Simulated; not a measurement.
## Charge state 0 of V_O (site 1) in ZrO2 (Pca2_1)

Aim: the structure, spin and electronic states of V_O (site 1) in ZrO2 (Pca2_1) with charge 0. The model is a cell of 96 host atoms with 1 O taken out.

Method: plane-wave PAW DFT, PBEsol; relaxation and single points of a defect supercell.

## 1. The starting structure

The cell holds 95 atoms: 32 Zr and 63 O. Its edges and angles: a = 10.514 Å, b = 11.386 Å, c = 10.141 Å, α = 90.0°, β = 90.0°, γ = 62.5°. It derives from ZrO2 (space group Pca2_1). Nearest the centre at fractional (0.549, 0.535, 0.554): Zr79 at 2.03 Å, Zr77 at 2.15 Å, Zr4 at 2.15 Å, O91 at 2.53 Å, O42 at 2.72 Å, O90 at 2.72 Å, O48 at 2.81 Å, O61 at 2.82 Å.

The host's dielectric constants go in as inputs: (5.41, 5.73, 5.43) for the electrons alone, (22.67, 29.02, 27.41) with the ions, from a response run on this crystal (DFPT, PBEsol) at that run's own cell.

The cell's shortest repeat is 10.1 Å.

## 2. Geometry, PBEsol

Each atom starts 0.05 Å or so off its site in a random direction. Forces are taken at one point at (¼, ¼, ¼).

File q0.relax/input.yaml:

```yaml
crystal:
  lattice:
    - [10.51374464, 0.0, 0.0]
    - [5.25687232, 10.1001496, 0.0]
    - [0.0, 0.0, 10.14110943]
  atoms:
    - { symbol: Zr, position: [0.08243083, 0.86641349, 0.37366261] }
    - { symbol: Zr, position: [0.33243083, 0.36641349, 0.37366261] }
[... 1 atom line left out ...]
    - { symbol: Zr, position: [0.44884432, 0.63358651, 0.37366261] }
[... 4 atom lines left out ...]
    - { symbol: O, position: [0.2504575, 0.73094175, 0.25003859] }
    - { symbol: O, position: [0.5004575, 0.23094175, 0.25003859] }
[... 1 atom line left out ...]
    - { symbol: O, position: [0.45105873, 0.46502243, 0.30429929] }
    - { symbol: O, position: [0.16608115, 0.53497757, 0.30429929] }
[... 2 atom lines left out ...]
    - { symbol: O, position: [0.48139925, 0.76905825, 0.25003859] }
[... 9 atom lines left out ...]
    - { symbol: Zr, position: [0.33243083, 0.36641349, 0.87366261] }
[... 1 atom line left out ...]
    - { symbol: Zr, position: [0.44884432, 0.63358651, 0.87366261] }
    - { symbol: Zr, position: [0.16756917, 0.63358651, 0.62366261] }
[... 1 atom line left out ...]
    - { symbol: Zr, position: [0.05115568, 0.36641349, 0.62366261] }
    - { symbol: Zr, position: [0.30115568, 0.86641349, 0.62366261] }
    - { symbol: O, position: [0.2504575, 0.73094175, 0.75003859] }
    - { symbol: O, position: [0.5004575, 0.23094175, 0.75003859] }
[... 1 atom line left out ...]
    - { symbol: O, position: [0.45105873, 0.46502243, 0.80429929] }
    - { symbol: O, position: [0.16608115, 0.53497757, 0.80429929] }
[... 2 atom lines left out ...]
    - { symbol: O, position: [0.48139925, 0.76905825, 0.75003859] }
[... 1 atom line left out ...]
    - { symbol: O, position: [0.33391885, 0.46502243, 0.55429929] }
[... 4 atom lines left out ...]
    - { symbol: O, position: [0.01860075, 0.23094175, 0.50003859] }
    - { symbol: O, position: [0.26860075, 0.73094175, 0.50003859] }
    - { symbol: Zr, position: [0.58243083, 0.86641349, 0.37366261] }
    - { symbol: Zr, position: [0.83243083, 0.36641349, 0.37366261] }
    - { symbol: Zr, position: [0.69884432, 0.13358651, 0.37366261] }
[... 1 atom line left out ...]
    - { symbol: Zr, position: [0.66756917, 0.63358651, 0.12366261] }
[... 1 atom line left out ...]
    - { symbol: Zr, position: [0.55115568, 0.36641349, 0.12366261] }
[... 1 atom line left out ...]
    - { symbol: O, position: [0.7504575, 0.73094175, 0.25003859] }
[... 2 atom lines left out ...]
    - { symbol: O, position: [0.95105873, 0.46502243, 0.30429929] }
    - { symbol: O, position: [0.66608115, 0.53497757, 0.30429929] }
[... 1 atom line left out ...]
    - { symbol: O, position: [0.73139925, 0.26905825, 0.25003859] }
[... 10 atom lines left out ...]
    - { symbol: Zr, position: [0.83243083, 0.36641349, 0.87366261] }
[... 2 atom lines left out ...]
    - { symbol: Zr, position: [0.66756917, 0.63358651, 0.62366261] }
    - { symbol: Zr, position: [0.91756917, 0.13358651, 0.62366261] }
    - { symbol: Zr, position: [0.55115568, 0.36641349, 0.62366261] }
[... 1 atom line left out ...]
    - { symbol: O, position: [0.7504575, 0.73094175, 0.75003859] }
    - { symbol: O, position: [1.0004575, 0.23094175, 0.75003859] }
[... 1 atom line left out ...]
    - { symbol: O, position: [0.95105873, 0.46502243, 0.80429929] }
    - { symbol: O, position: [0.66608115, 0.53497757, 0.80429929] }
[... 1 atom line left out ...]
    - { symbol: O, position: [0.73139925, 0.26905825, 0.75003859] }
[... 2 atom lines left out ...]
    - { symbol: O, position: [0.83391885, 0.46502243, 0.55429929] }
    - { symbol: O, position: [0.4995425, 0.76905825, 0.50003859] }
    - { symbol: O, position: [0.7495425, 0.26905825, 0.50003859] }
    - { symbol: O, position: [0.79894127, 0.03497757, 0.55429929] }
    - { symbol: O, position: [0.51860075, 0.23094175, 0.50003859] }
    - { symbol: O, position: [0.76860075, 0.73094175, 0.50003859] }
  host:
    repeats: [2, 1, 2]
    atoms:
      - { symbol: Zr, position: [0.16486166, 0.86641349, 0.74732522] }
      - { symbol: Zr, position: [0.66486166, 0.36641349, 0.74732522] }
      # ... 22 more atoms of the perfect host
basis:
  ecutwfc: 420
  xc_grid: 2
hamiltonian:
  xc: pbesol
  pseudopotentials: { kind: paw, paw: { folder: soft_1 }, xc_functional: pbe }
kpoints:
  mp_grid: { grid: [1, 1, 1], shift: [0.25, 0.25, 0.25] }
scf:
  occupations: { method: fixed }
  max_iter: 80
output:
  forces: true
  charged_corrections:
    epsilon: [5.41, 5.73, 5.43]
    static_epsilon: [22.67, 29.02, 27.41]
    defect_position: [0.548941, 0.534978, 0.554299]
relax:
  f_tol: 0.02
  max_steps: 80
  random_displacement: { amplitude: 0.05, seed: 9241 }
checkpoint:
  write: "../q0.relax.run"
  compress: false
  write_wavefunctions: true
  write_every: 100000
```

Started as:

```console
$ dft run input.yaml --threads 8 --pin off --max-ram 15073MiB --backend cpu --events-out ev --progress --plain --runs-dir out
```

Numbers of over 12 decimals in the logs are rounded to 6 here.

The program printed:

```text
[... repeated set-up lines and file paths are left out, and long positions are rounded to six places ...]
Engine: dft, aarch64-unknown-linux-gnu
Pseudopotentials: kind: paw
Pseudopotential: Zr, paw, valence charge 12, recommended cutoff 420 eV (normal), soft_1/Zr.paw
Pseudopotential: O, paw, valence charge 6, recommended cutoff 420 eV (normal), soft_1/O.paw
Functional definition: PBEsol
  exchange = pbesol_x
  correlation = pbesol_c
Crystal: 95 atoms, lattice volume = 1076.888 Å³
Basis set: ecut = 420 eV, 21045 PW (Γ), exchange–correlation on 144×160×144 points (8 copies of the dense FFT grid, shifted against one another)
Bands: 476, of which v1, the nominal top of the filled ones, is band 381 counted from 1 (380 counted from 0)
Symmetry: 1 space group operations
k-points: 1
Non-local potential: Zr, projectors of the file, l = 0: 3, l = 1: 2, l = 2: 2, l = 3: 1
Non-local potential: O, projectors of the file, l = 0: 2, l = 1: 2, l = 2: 1
PAW form: soft (Blöchl's): semilocal exchange-correlation on the pseudo side does not see the compensation charge
PAW frozen core: Zr, regenerated for the run's functional, and the local potential with it (the file was generated under x = pbe(κ = 0.804, μ = 0.219515), c = pbe(β = 0.066725))
PAW frozen core: O, regenerated for the run's functional, and the local potential with it (the file was generated under x = pbe(κ = 0.804, μ = 0.219515), c = pbe(β = 0.066725))
PAW one-centre angular grid: Zr, 590 points (default); XC on 64 Gauss nodes
PAW one-centre angular grid: O, 110 points (default); XC on 64 Gauss nodes
Initial density: superposition of atomic densities (chi_scale 0.1, normalization cell, long waves kept (reshape's long-wave potential 0.28 eV rms))
Initial wavefunctions: pseudopotential atomic-orbital guess
Functional: x = pbesol(κ = 0.804, μ = 0.123457), c = pbesol(β = 0.046)
SCF iter   1: F=—  HF=-167620.463872 eV  |F-HF|=—  |Δ(HF+E_count)|=         —  Δρ=5.28e-2  dr2=2.78e1  ethr=3.10e-3  ⟨swp⟩=4.0  Hψ=1449  notcnv=0  defer=93
preconditioner: auto → Resta (q_TF=auto, 2.575 Å⁻¹)  ε∞=4.2  [insulator: Δε(μ)=1.522 eV  Ē_g=16.725 eV  n_scr=320 (ndim 8)  ℏωp=29.9 eV  f_vac=0.000  ε∞_Penn≈4.2]
SCF iter   2: F=—  HF=-167618.370030 eV  |F-HF|=—  |Δ(HF+E_count)|=    2.09e0  Δρ=3.08e-2  dr2=8.22e0  ethr=3.10e-3  ⟨swp⟩=2.0  Hψ=514  notcnv=0  defer=92
SCF iter   3: F=—  HF=-167617.984677 eV  |F-HF|=—  |Δ(HF+E_count)|=   3.85e-1  Δρ=1.23e-2  dr2=1.69e0  ethr=1.08e-3  ⟨swp⟩=2.0  Hψ=693  notcnv=0  defer=89
SCF iter   4: F=—  HF=-167617.686376 eV  |F-HF|=—  |Δ(HF+E_count)|=   2.98e-1  Δρ=3.40e-3  dr2=9.89e-2  ethr=2.22e-4  ⟨swp⟩=3.0  Hψ=643  notcnv=0  defer=93
SCF iter   5: F=—  HF=-167617.714369 eV  |F-HF|=—  |Δ(HF+E_count)|=   2.80e-2  Δρ=9.68e-4  dr2=9.01e-3  ethr=1.30e-5  ⟨swp⟩=2.0  Hψ=579  notcnv=0  defer=93
SCF iter   6: F=—  HF=-167617.721331 eV  |F-HF|=—  |Δ(HF+E_count)|=   6.96e-3  Δρ=6.34e-4  dr2=3.49e-3  ethr=1.18e-6  ⟨swp⟩=2.0  Hψ=731  notcnv=0  defer=93
SCF iter   7: F=—  HF=-167617.721007 eV  |F-HF|=—  |Δ(HF+E_count)|=   3.24e-4  Δρ=1.70e-4  dr2=2.59e-4  ethr=4.57e-7  ⟨swp⟩=2.0  Hψ=639  notcnv=0  defer=93
SCF iter   8: F=—  HF=-167617.721107 eV  |F-HF|=—  |Δ(HF+E_count)|=   1.00e-4  Δρ=3.75e-5  dr2=1.65e-5  ethr=3.40e-8  ⟨swp⟩=2.0  Hψ=606  notcnv=0  defer=93
SCF iter   9: F=-167617.721116 eV  HF=-167617.721117 eV  |F-HF|=5.56e-7  |Δ(HF+E_count)|=   9.54e-6  Δρ=1.57e-5  dr2=2.41e-6  ethr=1.31e-9  ⟨swp⟩=4.0  Hψ=1243  notcnv=0
SCF 1 converged in 9 iterations: F = -167617.721116 eV  dr2 = 2.41e-6
  greatest PAW one-centre occupation: 0.996 electrons in one spin orbital (limit 2), on the Zr atom at site 29 (counted from 0), in its partial waves of l = 0
relax step   1: F+E_penalty+E_count = -167617.72111635 eV  Δ(F+E_penalty+E_count) = +0.000e0 eV  max|allowed force component| = 1.620e0 eV/Å  Δτ_max = 0.0000 Å  (9 SCF iters, dr2 threshold 1.00e-5 eV, accepted)
[... the SCF cycles and remarks between the steps are left out from here to the last step ...]
relax step   2: F+E_penalty+E_count = -167618.99976694 eV  Δ(F+E_penalty+E_count) = -1.279e0 eV  max|allowed force component| = 8.745e-1 eV/Å  Δτ_max = 0.1159 Å  (6 SCF iters, dr2 threshold 1.00e-4 eV, accepted)
relax step   3: F+E_penalty+E_count = -167619.57319167 eV  Δ(F+E_penalty+E_count) = -5.734e-1 eV  max|allowed force component| = 1.173e-1 eV/Å  Δτ_max = 0.0739 Å  (6 SCF iters, dr2 threshold 4.78e-5 eV, accepted)
relax step   4: F+E_penalty+E_count = -167619.57723160 eV  Δ(F+E_penalty+E_count) = -4.040e-3 eV  max|allowed force component| = 1.454e-1 eV/Å  Δτ_max = 0.0285 Å  (6 SCF iters, dr2 threshold 8.60e-7 eV, accepted)
relax step   5: F+E_penalty+E_count = -167619.58364082 eV  Δ(F+E_penalty+E_count) = -6.409e-3 eV  max|allowed force component| = 2.742e-2 eV/Å  Δτ_max = 0.0165 Å  (5 SCF iters, dr2 threshold 1.32e-6 eV, accepted)
SCF iter   1: F=—  HF=-167619.582971 eV  |F-HF|=—  |Δ(HF+E_count)|=         —  Δρ=2.76e-4  dr2=5.68e-4  ethr=7.65e-7  ⟨swp⟩=5.0  Hψ=905  notcnv=0  defer=93
SCF iter   2: F=—  HF=-167619.582893 eV  |F-HF|=—  |Δ(HF+E_count)|=   7.80e-5  Δρ=1.39e-4  dr2=1.20e-4  ethr=7.45e-8  ⟨swp⟩=3.0  Hψ=766  notcnv=0  defer=87
SCF iter   3: F=—  HF=-167619.582876 eV  |F-HF|=—  |Δ(HF+E_count)|=   1.72e-5  Δρ=6.38e-5  dr2=3.16e-5  ethr=1.57e-8  ⟨swp⟩=2.0  Hψ=580  notcnv=0  defer=86
SCF iter   4: F=—  HF=-167619.584187 eV  |F-HF|=—  |Δ(HF+E_count)|=   1.31e-3  Δρ=1.30e-5  dr2=1.66e-6  ethr=4.14e-9  ⟨swp⟩=2.0  Hψ=633  notcnv=0  defer=86
SCF iter   5: F=—  HF=-167619.584187 eV  |F-HF|=—  |Δ(HF+E_count)|=   7.23e-8  Δρ=3.79e-6  dr2=1.43e-7  ethr=2.18e-10  ⟨swp⟩=2.0  Hψ=644  notcnv=0  defer=86
SCF iter   6: F=-167619.584187 eV  HF=-167619.584187 eV  |F-HF|=2.65e-8  |Δ(HF+E_count)|=   2.06e-8  Δρ=2.26e-6  dr2=4.46e-8  ethr=1.31e-11  ⟨swp⟩=4.0  Hψ=1371  notcnv=0
SCF 6 converged in 6 iterations: F = -167619.584187 eV  dr2 = 4.46e-8
relax step   6: F+E_penalty+E_count = -167619.58418739 eV  Δ(F+E_penalty+E_count) = -5.466e-4 eV  max|allowed force component| = 1.710e-2 eV/Å  Δτ_max = 0.0085 Å  (6 SCF iters, accepted)
NSCF: frozen V_eff on 1 k-points
the band table was solved once a step of the walk had ended and its energy, with any forces and stress, was formed, with the checks that follow a solve (1932 applications of the Hamiltonian). They found nothing against the state; [...]
SCF converged after 6 iterations
Free energy (F): -167619.584187 eV
Harris-Foulkes:  -167619.584187 eV  (|F-HF|=2.65e-8)
Internal energy: -167619.584187 eV  (E = F + TS)
E sigma→0 (E₀):  -167619.584187 eV
Fermi energy:    13.792710 eV
--- Per-component energies (eV) ---
  E_band       = -2492.267253
  E_kinetic    = 20781.424975
  E_local      = -36992.073894  (includes V_loc(G=0)·N_el)
  E_nonlocal   = 5668.538352
  E_hartree    = 12716.273992
  E_xc         = -9429.439309
  E_vxc        = -11628.640919  (∫ρ·V_xc dr)
  E_paw        = -102981.604919  (= ΣΔE_a)
  E_vpaw       = -5754.112770  (= ΣTr[D̂ρ^β])
  E_aug_tail   = 0.048157  (compensation charges beyond the density's cutoff)
  E_ewald      = -57390.277752
  E_core_change = 7.526210  (= ΣΔE_core)
  E_smearing   = -0.000000  (= −TS)
  E_closure    = -0.000000  (closes the sum)
  Σ components = -167619.584187   (vs F -167619.584187, Δ=0.00e0)
--- Forces (eV/Å), atoms counted from 1 ---
  atom   1  Zr    -0.00349744    -0.00019222    -0.00292821
  atom   2  Zr    -0.00107847    -0.00404312    -0.00264993
  [... 1 atom left out ...]
  atom   4  Zr    -0.00326040     0.01353972    -0.01203042
  [... 37 atoms left out ...]
  atom  42  O      0.01209929     0.00328202     0.00024037
  [... 5 atoms left out ...]
  atom  48  O      0.00736327    -0.00631207    -0.00110824
  [... 12 atoms left out ...]
  atom  61  O     -0.00548782    -0.00155074     0.01115201
  [... 15 atoms left out ...]
  atom  77  Zr     0.01292587     0.00813715     0.00435998
  [... 1 atom left out ...]
  atom  79  Zr    -0.00214077    -0.01449866     0.00725506
  [... 5 atoms left out ...]
  atom  85  O      0.00142111     0.00393023    -0.00755574
  [... 4 atoms left out ...]
  atom  90  O     -0.01276543     0.00911517     0.00221916
  atom  91  O     -0.00374558    -0.01709794     0.00179016
  atom  92  O     -0.00178173     0.00945019     0.00002473
  [... 3 atoms left out ...]
  max |Σ_I F_I| component: 2.01e-5 eV/Å
--- Band table (eV) ---
  k-point 0: bands = ["-36.3407", "-36.3313", "-36.3209", "-36.3135", [... 468 left out ...] "17.8102", "17.8279", "17.9131", "17.9673"]
--- Relaxed structure (6 steps of the walk, 6 accepted, 0 SCFs on fresh bases) ---
  F+E_penalty+E_count = -167619.58418739 eV   max|allowed force component| = 1.710e-2 eV/Å
  atoms:
    - { symbol: Zr, position: [0.082978, 0.866500, 0.372814] }
    - { symbol: Zr, position: [0.333214, 0.366208, 0.373248] }
    [... 1 atom left out ...]
    - { symbol: Zr, position: [0.448555, 0.633889, 0.371012] }
    [... 37 atoms left out ...]
    - { symbol: O, position: [0.339400, 0.468126, 0.551179] }
    [... 5 atoms left out ...]
    - { symbol: O, position: [0.269093, 0.731153, 0.498652] }
    [... 12 atoms left out ...]
    - { symbol: O, position: [0.664636, 0.536894, 0.303155] }
    [... 15 atoms left out ...]
    - { symbol: Zr, position: [0.670261, 0.633670, 0.626193] }
    [... 1 atom left out ...]
    - { symbol: Zr, position: [0.552692, 0.364700, 0.623748] }
    [... 5 atoms left out ...]
    - { symbol: O, position: [0.667874, 0.534825, 0.804115] }
    [... 4 atoms left out ...]
    - { symbol: O, position: [0.830178, 0.464987, 0.555424] }
    - { symbol: O, position: [0.504501, 0.760382, 0.498797] }
    - { symbol: O, position: [0.746750, 0.271199, 0.501890] }
    [... 3 atoms left out ...]
```

It took 1.8 min on 8 threads of Arm Neoverse V1, shared host; peak memory 3 GiB.

The steps of the relaxation:

```tsv
step	energy less that of the first step (eV)	largest force component (eV/Å)
1	0.0000	1.6205
2	-1.2787	0.8745
3	-1.8521	0.1173
4	-1.8561	0.1454
5	-1.8625	0.0274
6	-1.8631	0.0171
```

The atoms that moved most (Å, from the sites as typed, ahead of the random displacement, the mean shift of all atoms taken out):

```tsv
atom	dx	dy	dz	length
O91	0.002	-0.087	-0.009	0.087
O42	0.069	0.032	-0.028	0.082
Zr50	-0.035	0.026	0.018	0.047
O90	-0.044	0.000	0.015	0.046
Zr28	0.005	-0.004	-0.045	0.046
O40	0.025	0.031	0.001	0.039
O92	-0.023	0.022	0.022	0.039
Zr77	0.024	0.002	0.029	0.038
```

The largest force component ends at 0.0171 eV/Å, within the tolerance of 0.02 eV/Å. The energy fell by 1.86 eV, counted from the randomly displaced start.

Neighbours of the ideal centre at the end:

```tsv
atom	distance (Å)
Zr79	2.046
Zr4	2.177
Zr77	2.178
O91	2.453
O42	2.642
O90	2.684
O92	2.804
O48	2.810
O85	2.825
O61	2.827
```

(Continued in part 2 of 2.)

[Logs are printed without paths, hosts, clocks, repeated set-up lines and the standing remarks that a program may print on its own settings, such as how far it seeks lower states.]

[Hosts, paths, dates, database ids (printed as entryN), source tags and the programs' standing remarks are cut or masked in the printed files.]

[A defect's name tells the site on which it was built; relaxed atoms can leave that site.]

[For some hosts the program warned that the k-mesh of the response run may be too coarse for force constants and the static dielectric constant; such warnings are not shown here.]
